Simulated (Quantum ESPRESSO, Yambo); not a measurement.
TiO2 (Anatase), treated twice.

```
Ti O
1.0
    -1.89210    1.89210    4.75730
     1.89210   -1.89210    4.75730
     1.89210    1.89210   -4.75730
Ti O
2 4
Direct
  0.00000 0.00000 0.00000
  0.75000 0.25000 0.50000
  0.20810 0.20810 0.00000
  0.95810 0.45810 0.50000
  0.54190 0.04190 0.50000
  0.79190 0.79190 0.00000
```

The cell and positions come from the Crystallography Open Database and are kept as given unless a step says otherwise.

The first (Yambo, G0W0 on PBE, norm-conserving files, 4×4×4 mesh, 202 bands, screening to 176.9 eV, Godby-Needs plasmon pole) moved the gap on the mesh from 2.19 eV to 3.66 eV.

Q: What gap does the second give (Yambo, one-shot Hartree-Fock on PBE, norm-conserving files, 4×4×4 mesh, 202 bands, static)?

14.43 eV, that is +10.76 eV from the first. Without screening, exchange opens the gap far too much.

Wall times in the study that this comes from, which may hold more runs than are used here (TiO2, 6 atoms, cutoff 76 Ry), all on 8 MPI ranks of Arm Neoverse V2, shared host:

| program | run | level | k-mesh | bands | wall time |
| --- | --- | --- | --- | --- | --- |
| Quantum ESPRESSO's pw.x | SCF | PBE | 8×8×8 | – | 47 s |
| Quantum ESPRESSO's pw.x | states at fixed density | PBE | 4×4×4 | 461 | 97 s |

Each time is that of one step. Some steps read the files of earlier runs, which need not all be listed here.

[Paths, hosts, dates, memory and timing lines, banners, echoed tables and standing remarks are left out of the program output.]

[Logs are printed without paths, hosts, clocks, repeated set-up lines and the standing remarks that a program may print on its own settings, such as how far it seeks lower states.]

[Runs of the session that timed out or met a known fault of the program may be left out.]

[Hosts, paths, dates, database ids (printed as entryN), source tags and the programs' standing remarks are cut or masked in the printed files.]

[This study's Quantum ESPRESSO runs used version 7.5.]
